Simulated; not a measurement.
# The hydrogen interstitial H_i (bond centre, by O) in ZnO (P6_3mc) at charge 0

Aim: the structure, spin and electronic states of H_i (bond centre, by O) in ZnO (P6_3mc) with charge 0. The model is a cell of 72 host atoms with 1 H put in.

Program: an electronic-structure code. Level of theory: plane-wave PAW DFT, r2SCAN and HSE06; relaxation and single points of a defect supercell. Results are calculated unless marked as measured.

**1. The structure**

The cell holds 73 atoms: 36 Zn, 36 O and 1 H. Cell: a = 9.705 Å, b = 9.705 Å, c = 10.424 Å, α = 90.0°, β = 90.0°, γ = 120.0°. It derives from ZnO (space group P6_3mc). Nearest the centre at fractional (0.500, 0.333, 0.470): H73 at 0.00 Å, O35 at 0.99 Å, Zn30 at 0.99 Å, Zn33 at 2.47 Å, O32 at 2.47 Å, O3 at 2.49 Å, Zn62 at 2.49 Å, O27 at 2.49 Å.

Structure file:

```xyz
73
Lattice="9.7047 0.0000 0.0000 -4.8523 8.4045 0.0000 0.0000 0.0000 10.4244" Properties=species:S:1:pos:R:3 pbc="T T T"
Zn    1.6174    0.9338    2.6083
Zn    0.0000    1.8676    0.0022
O     1.6174    0.9338    4.5862
O     0.0000    1.8676    1.9801
Zn    1.6174    0.9338    7.8205
Zn    0.0000    1.8676    5.2144
O     1.6174    0.9338    9.7984
O     0.0000    1.8676    7.1923
Zn    0.0000    3.7353    2.6083
Zn   -1.6175    4.6692    0.0022
O     0.0000    3.7353    4.5862
O    -1.6175    4.6692    1.9801
Zn    0.0000    3.7353    7.8205
Zn   -1.6175    4.6692    5.2144
O     0.0000    3.7353    9.7984
O    -1.6175    4.6692    7.1923
Zn   -1.6175    6.5369    2.6083
Zn   -3.2349    7.4707    0.0022
O    -1.6175    6.5369    4.5862
O    -3.2349    7.4707    1.9801
Zn   -1.6175    6.5369    7.8205
Zn   -3.2349    7.4707    5.2144
O    -1.6175    6.5369    9.7984
O    -3.2349    7.4707    7.1923
Zn    4.8524    0.9338    2.6083
Zn    3.2349    1.8676    0.0022
O     4.8524    0.9338    4.5862
O     3.2349    1.8676    1.9801
Zn    4.8524    0.9338    7.8205
Zn    3.2349    1.8676    5.2144
O     4.8524    0.9338    9.7984
O     3.2349    1.8676    7.1923
Zn    3.2350    3.7353    2.6083
Zn    1.6174    4.6692    0.0022
O     3.2350    3.7353    4.5862
O     1.6174    4.6692    1.9801
Zn    3.2350    3.7353    7.8205
Zn    1.6174    4.6692    5.2144
O     3.2350    3.7353    9.7984
O     1.6174    4.6692    7.1923
Zn    1.6175    6.5369    2.6083
Zn    0.0000    7.4707    0.0022
O     1.6175    6.5369    4.5862
O     0.0000    7.4707    1.9801
Zn    1.6175    6.5369    7.8205
Zn    0.0000    7.4707    5.2144
O     1.6175    6.5369    9.7984
O     0.0000    7.4707    7.1923
Zn    8.0873    0.9338    2.6083
Zn    6.4698    1.8676    0.0022
O     8.0873    0.9338    4.5862
O     6.4698    1.8676    1.9801
Zn    8.0873    0.9338    7.8205
Zn    6.4698    1.8676    5.2144
O     8.0873    0.9338    9.7984
O     6.4698    1.8676    7.1923
Zn    6.4698    3.7353    2.6083
Zn    4.8523    4.6692    0.0022
O     6.4698    3.7353    4.5862
O     4.8523    4.6692    1.9801
Zn    6.4698    3.7353    7.8205
Zn    4.8523    4.6692    5.2144
O     6.4698    3.7353    9.7984
O     4.8523    4.6692    7.1923
Zn    4.8523    6.5369    2.6083
Zn    3.2349    7.4707    0.0022
O     4.8523    6.5369    4.5862
O     3.2349    7.4707    1.9801
Zn    4.8523    6.5369    7.8205
Zn    3.2349    7.4707    5.2144
O     4.8523    6.5369    9.7984
O     3.2349    7.4707    7.1923
H     3.2349    2.8015    4.9003
```

The host's dielectric constants go in as inputs: (5.30, 5.30, 5.34) for the electrons alone, (10.11, 10.11, 10.97) with the ions, computed on the host (DFPT, PBEsol).

The cell's shortest repeat is 9.7 Å.

The total moment is held at 1 μB.

**2. Geometry, r2SCAN**

Each atom starts 0.05 Å or so off its site in a random direction: a symmetric start keeps its symmetry, and would miss off-centre moves and Jahn–Teller distortions. Forces are taken at one point at (¼, ¼, ¼). The electron count is odd, so at least one spin is unpaired; this run locks the moment at 1 μB.

Input file q0_M1.relax/input.yaml:

```yaml
crystal:
  lattice:
    - [3.23489536, 0.0, 0.0]
    - [-1.61744768, 2.80150156, 0.0]
    - [0.0, 0.0, 5.21220825]
  atoms:
    - { symbol: Zn, position: [0.666667, 0.333333, 0.500418] }
    - { symbol: Zn, position: [0.333333, 0.666667, 0.000418] }
    - { symbol: O, position: [0.666667, 0.333333, 0.879892] }
    - { symbol: O, position: [0.333333, 0.666667, 0.379892] }
  supercell: [3, 3, 2]
  defects:
    - { interstitial: { symbol: H, position: [0.5, 0.333333, 0.470078] } }
basis:
  ecutwfc: 500
  xc_grid: 2
hamiltonian:
  xc: r2scan
  pseudopotentials: { kind: paw, paw: { folder: soft_1 } }
kpoints:
  mp_grid: { grid: [1, 1, 1], shift: [0.25, 0.25, 0.25] }
magnetization:
  spin_polarized: true
  initial_magnetization: 1
  spin_locking: { lock_magnetization: hard }
scf:
  occupations: { method: fixed }
  max_iter: 100
output:
  forces: true
  charged_corrections:
    epsilon: [5.3, 5.3, 5.34]
    static_epsilon: [10.11, 10.11, 10.97]
    defect_position: [0.5, 0.333333, 0.470078]
relax:
  f_tol: 0.02
  max_steps: 60
  random_displacement: { amplitude: 0.05, seed: 8941 }
checkpoint:
  write: "../q0_M1.relax.run"
  compress: false
  write_wavefunctions: true
  write_every: 100000
```

The run is started by

```
$ dft run input.yaml --threads 32 --pin off --max-ram 84787MiB --backend cuda --events-out ev --progress --plain --runs-dir out --max-vram 78GiB
```

Numbers of over 12 decimals in the logs are rounded to 6 here.

The program printed:

```text
[... repeated set-up lines and file paths are left out, and long positions are rounded to six places ...]
Warning: This run holds its total moment fixed (magnetization.spin_locking.lock_magnetization: hard) and mixes its density by anderson or broyden (scf.mixing.algorithm, typed or taken by auto). [...]
Engine: dft, aarch64-unknown-linux-gnu
Pseudopotentials: kind: paw
Pseudopotential: Zn, paw, valence charge 12, recommended cutoff 500 eV (meta_gga), soft_1/Zn.paw
Pseudopotential: O, paw, valence charge 6, recommended cutoff 500 eV (meta_gga), soft_1/O.paw
Pseudopotential: H, paw, valence charge 1, recommended cutoff 500 eV (meta_gga), soft_1/H.paw
Functional definition: r2SCAN
  parameter k0 = 0.174
  parameter k1 = 0.065
  parameter a1 = 4.9479
  exchange = r2scan_x(k0 = k0, k1 = k1, a1 = a1)
  correlation = r2scan_c
[...]
Crystal: 73 atoms, lattice volume = 850.248 Å³
Basis set: ecut = 500 eV, 21561 PW (Γ), exchange–correlation on 144×144×160 points (8 copies of the dense FFT grid, shifted against one another)
Bands: 398, of which v1, the nominal top of the filled ones, is band 325 counted from 1 (324 counted from 0)
Symmetry: 1 space group operations
k-points: 1
Non-local potential: Zn, projectors of the file, l = 0: 2, l = 1: 2, l = 2: 3, l = 3: 1
Non-local potential: O, projectors of the file, l = 0: 2, l = 1: 2, l = 2: 1
Non-local potential: H, projectors of the file, l = 0: 2, l = 1: 1
PAW form: soft (Blöchl's): semilocal exchange-correlation on the pseudo side does not see the compensation charge
PAW frozen core: Zn, regenerated for the run's functional (the file was generated under x = pbe(κ = 0.804, μ = 0.219515), c = pbe(β = 0.066725))
PAW frozen core: O, regenerated for the run's functional (the file was generated under x = pbe(κ = 0.804, μ = 0.219515), c = pbe(β = 0.066725))
PAW one-centre angular grid: Zn, 590 points (default); XC on 160 Gauss nodes
PAW one-centre angular grid: O, 302 points (default); XC on 160 Gauss nodes
PAW one-centre angular grid: H, 302 points (default); XC on 160 Gauss nodes
Initial density: superposition of atomic densities (chi_scale 0.1, normalization cell, long waves kept (reshape's long-wave potential 0.06 eV rms))
Starting moments: Σ|m| = 1 μB on 73 of 73 sites
Initial wavefunctions: pseudopotential atomic-orbital guess
[...]
Functional: x = r2scan, c = r2scan; τ floored in thin density (d = 2e-4 eV/Å³)
SCF iter   1: F=—  HF=-140242.592578 eV  |Δ(HF+E_count)|=         —  Δρ=6.37e-2 (↑6.12e-2 ↓6.37e-2)  dr2=7.04e1  dr2_τ=4.21e-1  dr2_m=1.47e-2  M=1.000 μB ∫|m|=1.000 μB  Hψ=3326
preconditioner: auto → Resta (q_TF=auto, 2.608 Å⁻¹)  ε∞=5.7  [insulator: Δε(μ)=0.813 eV  Ē_g=15.017 eV  n_scr=242 (ndim 8)  ℏωp=32.4 eV  f_vac=0.000  ε∞_Penn≈5.7]
spin=Collinear: Resta preconditioning applied to the charge; magnetization (m = ρ↑ − ρ↓) channel mixes plain (no charge-response kernel on spin).
SCF iter   2: F=—  HF=-140227.249653 eV  |Δ(HF+E_count)|=    1.53e1  Δρ=3.32e-2 (↑3.32e-2 ↓3.30e-2)  dr2=2.26e1  dr2_τ=9.07e-2  dr2_m=7.27e-4  M=1.000 μB ∫|m|=1.027 μB  Hψ=1453  κ⁻¹=1.0e0(r=1)
[...]
SCF iter  14: F=-140224.517749 eV  HF=-140224.517749 eV  |Δ(HF+E_count)|=   4.40e-7  Δρ=5.99e-6 (↑5.99e-6 ↓5.47e-6)  dr2=6.41e-7  dr2_τ=9.10e-9  dr2_m=6.33e-9  M=1.000 μB ∫|m|=1.062 μB  Hψ=1506
SCF 1 converged in 14 iterations: F = -140224.517749 eV  dr2 = 6.41e-7
  greatest PAW one-centre occupation: 0.989 electrons in one spin orbital (limit 2), on the Zn atom at site 29 (counted from 0), in its partial waves of l = 2
relax step   1: F+E_penalty+E_count = -140224.51774896 eV  Δ(F+E_penalty+E_count) = +0.000e0 eV  max|allowed force component| = 2.746e1 eV/Å  Δτ_max = 0.0000 Å  (14 SCF iters, dr2 threshold 1.00e-5 eV, accepted)
[...]
Starting moments: Σ|m| = 1 μB on 73 of 73 sites; this step starts from the density that it was given
[...]
SCF 2 converged in 8 iterations: F = -140228.877597 eV  dr2 = 2.68e-5
[...]
SCF 3 converged in 10 iterations: F = -140230.741819 eV  dr2 = 1.04e-5
[...]
SCF 4 converged in 8 iterations: F = -140231.587346 eV  dr2 = 2.86e-5
[...]
SCF 5 converged in 8 iterations: F = -140231.994744 eV  dr2 = 2.83e-5
[...]
SCF 6 converged in 8 iterations: F = -140232.135222 eV  dr2 = 2.98e-5
[...]
SCF 7 converged in 8 iterations: F = -140232.140187 eV  dr2 = 8.61e-6
[...]
SCF 8 converged in 7 iterations: F = -140232.203033 eV  dr2 = 8.16e-6
[...]
SCF 9 converged in 9 iterations: F = -140232.202805 eV  dr2 = 1.01e-6
[...]
SCF 10 converged in 11 iterations: F = -140232.211856 eV  dr2 = 1.57e-8
[...]
SCF 11 converged in 9 iterations: F = -140232.212750 eV  dr2 = 4.13e-8
[...]
SCF 12 converged in 8 iterations: F = -140232.213121 eV  dr2 = 4.62e-8
[...]
SCF 13 converged in 8 iterations: F = -140232.212864 eV  dr2 = 2.83e-8
[...]
SCF iter   8: F=-140232.213236 eV  HF=-140232.213236 eV  |Δ(HF+E_count)|=   1.77e-8  Δρ=9.64e-7 (↑9.64e-7 ↓9.52e-7)  dr2=1.25e-8  dr2_τ=2.31e-10  dr2_m=5.44e-11  M=1.000 μB ∫|m|=1.044 μB  Hψ=2100
SCF 14 converged in 8 iterations: F = -140232.213236 eV  dr2 = 1.25e-8
relax step  14: F+E_penalty+E_count = -140232.21323647 eV  Δ(F+E_penalty+E_count) = -1.151e-4 eV  max|allowed force component| = 6.897e-3 eV/Å  Δτ_max = 0.0056 Å  (8 SCF iters, accepted)
[...]
NSCF: frozen V_eff on 1 k-points
the band table was solved once a step of the walk had ended and its energy, with any forces and stress, was formed, with the checks that follow a solve (3897 applications of the Hamiltonian). They found nothing against the state; [...]
[...]
iter 1 solved again at ethr=2.15e-12 eV; its pass at ethr=3.10e-3 eV (dr2=1.39e-8 eV) is discarded
SCF iter   1: F=—  HF=-140232.213236 eV  |Δ(HF+E_count)|=         —  Δρ=9.64e-7 (↑9.64e-7 ↓9.52e-7)  dr2=1.25e-8  dr2_τ=2.30e-10  dr2_m=5.67e-11  M=1.000 μB ∫|m|=1.044 μB  Hψ=2859
[...]
SCF iter   2: F=-140232.213236 eV  HF=-140232.213236 eV  |Δ(HF+E_count)|=   1.39e-8  Δρ=7.08e-7 (↑7.04e-7 ↓7.08e-7)  dr2=7.63e-9  dr2_τ=1.26e-10  dr2_m=1.77e-12  M=1.000 μB ∫|m|=1.044 μB  Hψ=1454
SCF 15 converged in 2 iterations: F = -140232.213236 eV  dr2 = 7.63e-9
[...]
NSCF: frozen V_eff on 1 k-points
the band table was solved once a step of the walk had ended and its energy, with any forces and stress, was formed, with the checks that follow a solve (3032 applications of the Hamiltonian). They found nothing against the state; [...]
SCF converged after 2 iterations
Stability not checked: this state was not tested for a lower state beside it, because the mixer in use, unlike msr1, does not test its closes by its own steps (another_mixer; see scf.mixing.algorithm and scf.lower_state_search)
Magnetization: 1.0000 μB (325.0000 up, 324.0000 down)
Absolute magnetization: 1.0590 μB (∫|ρ↑−ρ↓|, with the PAW one-centre terms)
Spin contamination: 0.0002 ħ² per cell (⟨S²⟩ above its minimum at these occupations)
Per-site moments (μB) at R_I (Å): [(0.00197437, 0.809767), (0.00166756, 0.810662), (0.014746, 0.783086), [... 6 left out ...]
Free energy (F): -140232.213236 eV
Harris-Foulkes:  -140232.213236 eV  (|F-HF|=1.29e-8)
Internal energy: -140232.213236 eV  (E = F + TS)
E sigma→0 (E₀):  -140232.213236 eV
Fermi energy:    9.458802 (↑ 9.458802, ↓ 6.756548) eV
--- Per-component energies (eV) ---
  E_band       = 856.895525
  E_kinetic    = 11364.580527
  E_local      = -80247.299128  (includes V_loc(G=0)·N_el)
  E_nonlocal   = 31809.967979
  E_hartree    = 30285.571188
  E_xc         = -5057.625059
  E_vxc        = -5504.288513  (∫ρ·V_xc dr)
  E_paw        = -75003.615870  (= ΣΔE_a)
  E_vpaw       = -17461.508884  (= ΣTr[D̂ρ^β])
  E_aug_tail   = 0.011620  (compensation charges beyond the density's cutoff)
  E_vtau       = 324.290338  (kinetic-family band-sum trace: ∫τ·v_τ [+ j·A + Jᵃ·Aᵃ] dr)
  E_ewald      = -53376.080406
  E_core_change = -7.724088  (= ΣΔE_core)
  E_smearing   = -0.000000  (= −TS)
  E_closure    = -0.000000  (closes the sum)
  Σ components = -140232.213236   (vs F -140232.213236, Δ=0.00e0)
--- Forces (eV/Å), atoms counted from 1 ---
  atom   1  Zn     0.00036056     0.00046133    -0.00031096
  atom   2  Zn     0.00018604     0.00015257     0.00024146
  atom   3  O      0.00027021    -0.00046319    -0.00016008
  [... 3 atoms left out ...]
  [... 67 more lines of this table ...]
  max |Σ_I F_I| component: 2.35e-3 eV/Å
--- Band table (eV) ---
  k-point 0 ↑: bands = ["-14.0813", "-12.1410", "-12.0221", "-11.9752", "-11.9129", "-11.8537", "-11.8060", "-11.7684", "-11.7314", [... rest cut ...]
  k-point 0 ↓: bands = ["-14.0573", "-12.1132", "-11.9966", "-11.9507", "-11.8887", "-11.8287", "-11.7825", "-11.7419", "-11.7044", [... rest cut ...]
--- Relaxed structure (14 steps of the walk, 12 accepted, 0 SCFs on fresh bases) ---
  F+E_penalty+E_count = -140232.21323647 eV   max|allowed force component| = 6.897e-3 eV/Å
  atoms:
    - { symbol: Zn, position: [0.224868, 0.113823, 0.249455] }
    - { symbol: Zn, position: [0.110414, 0.223859, 0.002708] }
    - { symbol: O, position: [0.219699, 0.107791, 0.440712] }
    [... 3 atoms left out ...]
  [... 67 more lines of this table ...]
```

Run time: 22 s. Hardware: 1 × NVIDIA GB200 with 32 threads of Arm Neoverse V2, shared host; peak memory 2.3 GiB.

Step by step:

```
step  energy less that of the first step (eV)  largest force component (eV/Å)
   1                                   0.0000                         27.4625
   2                                  -4.3598                         12.1669
   3                                  -6.2241                          6.1400
   4                                  -7.0696                          2.7048
   5                                  -7.4770                          1.0655
   6                                  -7.6175                          1.2754
   7                                  -7.6224                          1.5120
   8                                  -7.6853                          0.1484
   9                                  -7.6851                          0.2281
  10                                  -7.6941                          0.0564
  11                                  -7.6950                          0.0324
  12                                  -7.6954                          0.0294
  13                                  -7.6951                          0.0320
  14                                  -7.6955                          0.0069
```

Relaxation steps 9, 13 were tried and not accepted.

The atoms that moved most (Å, from the sites as typed, ahead of the random displacement, the mean shift of all atoms taken out):

```
atom      dx      dy      dz  length
Zn30  -0.004  -0.655   0.313   0.726
 H73   0.010   0.163  -0.375   0.409
Zn33   0.001   0.091  -0.237   0.254
 O35   0.006   0.193  -0.139   0.238
 O32  -0.002  -0.043   0.119   0.127
 Zn5  -0.063  -0.022   0.088   0.111
Zn29   0.061  -0.023   0.087   0.109
Zn62   0.082   0.037   0.031   0.096
```

The largest force component ends at 0.0069 eV/Å, within the tolerance of 0.02 eV/Å. The energy fell by 7.70 eV, counted from the randomly displaced start.

Neighbours of H73 at the end:

```
atom  distance (Å)
 O35         0.967
Zn30         2.018
Zn33         2.320
Zn62         2.531
Zn38         2.538
 O27         2.615
  O3         2.633
 O28         2.733
```

[end of part 1 of 2]

[Logs are printed without paths, hosts, clocks, repeated set-up lines and the standing remarks that a program may print on its own settings, such as how far it seeks lower states.]

[Hosts, paths, dates, database ids (printed as entryN), source tags and the programs' standing remarks are cut or masked in the printed files.]

[A defect's name tells the site on which it was built; relaxed atoms can leave that site.]

[For some hosts the program warned that the k-mesh of the response run may be too coarse for force constants and the static dielectric constant; such warnings are not shown here.]
